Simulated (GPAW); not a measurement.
An input for GPAW 26.7.0 (YPO4 (I4_1/amd)):

```python
import json
import numpy as np
from gpaw.mpi import world
from gpaw import GPAW

calc = GPAW('gs.gpw').fixed_density(kpts={'size': (6, 6, 6), 'gamma': True},
    nbands=221,
    convergence={'bands': 190},
    txt='nscf.txt')
calc.write('full.gpw', mode='all')
res = {}
kpts = calc.get_ibz_k_points()
res['kpts'] = kpts
res['eigenvalues'] = [calc.get_eigenvalues(kpt=k) for k in range(len(kpts))]
res['n_electrons'] = calc.get_number_of_electrons()

if world.rank == 0:
    with open('result.json', 'w') as f:
        json.dump(res, f, default=lambda x: x.tolist())
```

The database entry behind the starting cell differs from later determinations by our own check (impure mineral, about 0.2 % long), so it need not match the best structure at ambient conditions.

```sh
mpirun -n 4 gpaw python run.py
```

The stored states that it reads are on a 6×6×6 mesh. It takes space group I4_1/amd (No. 141, tetragonal). Conventional cell: a = 6.895 Å, b = 6.895 Å, c = 6.028 Å, α = 90.00°, β = 90.00°, γ = 90.00°. Nearest to Y lie 8 O at 2.31 to 2.38 Å. Nearest to P lie 4 O at 1.54 Å. O has 1 P at 1.54 Å and 2 Y at 2.31 to 2.38 Å nearest. Farther neighbours and most contacts between anions are not listed.

Q: Estimate wall time and host memory on 4 MPI ranks of Arm Neoverse V2, shared host.

It took 4.7 min; on shared hardware allow 2.4 min to 9.5 min. Peak host memory was 1.8 GiB.

[Paths, hosts, dates, memory and timing lines, banners, echoed tables and standing remarks are left out of the program output.]

[Logs are printed without paths, hosts, clocks, repeated set-up lines and the standing remarks that a program may print on its own settings, such as how far it seeks lower states.]

[Runs of the session that timed out or met a known fault of the program may be left out.]

[Hosts, paths, dates, database ids (printed as entryN), source tags and the programs' standing remarks are cut or masked in the printed files.]
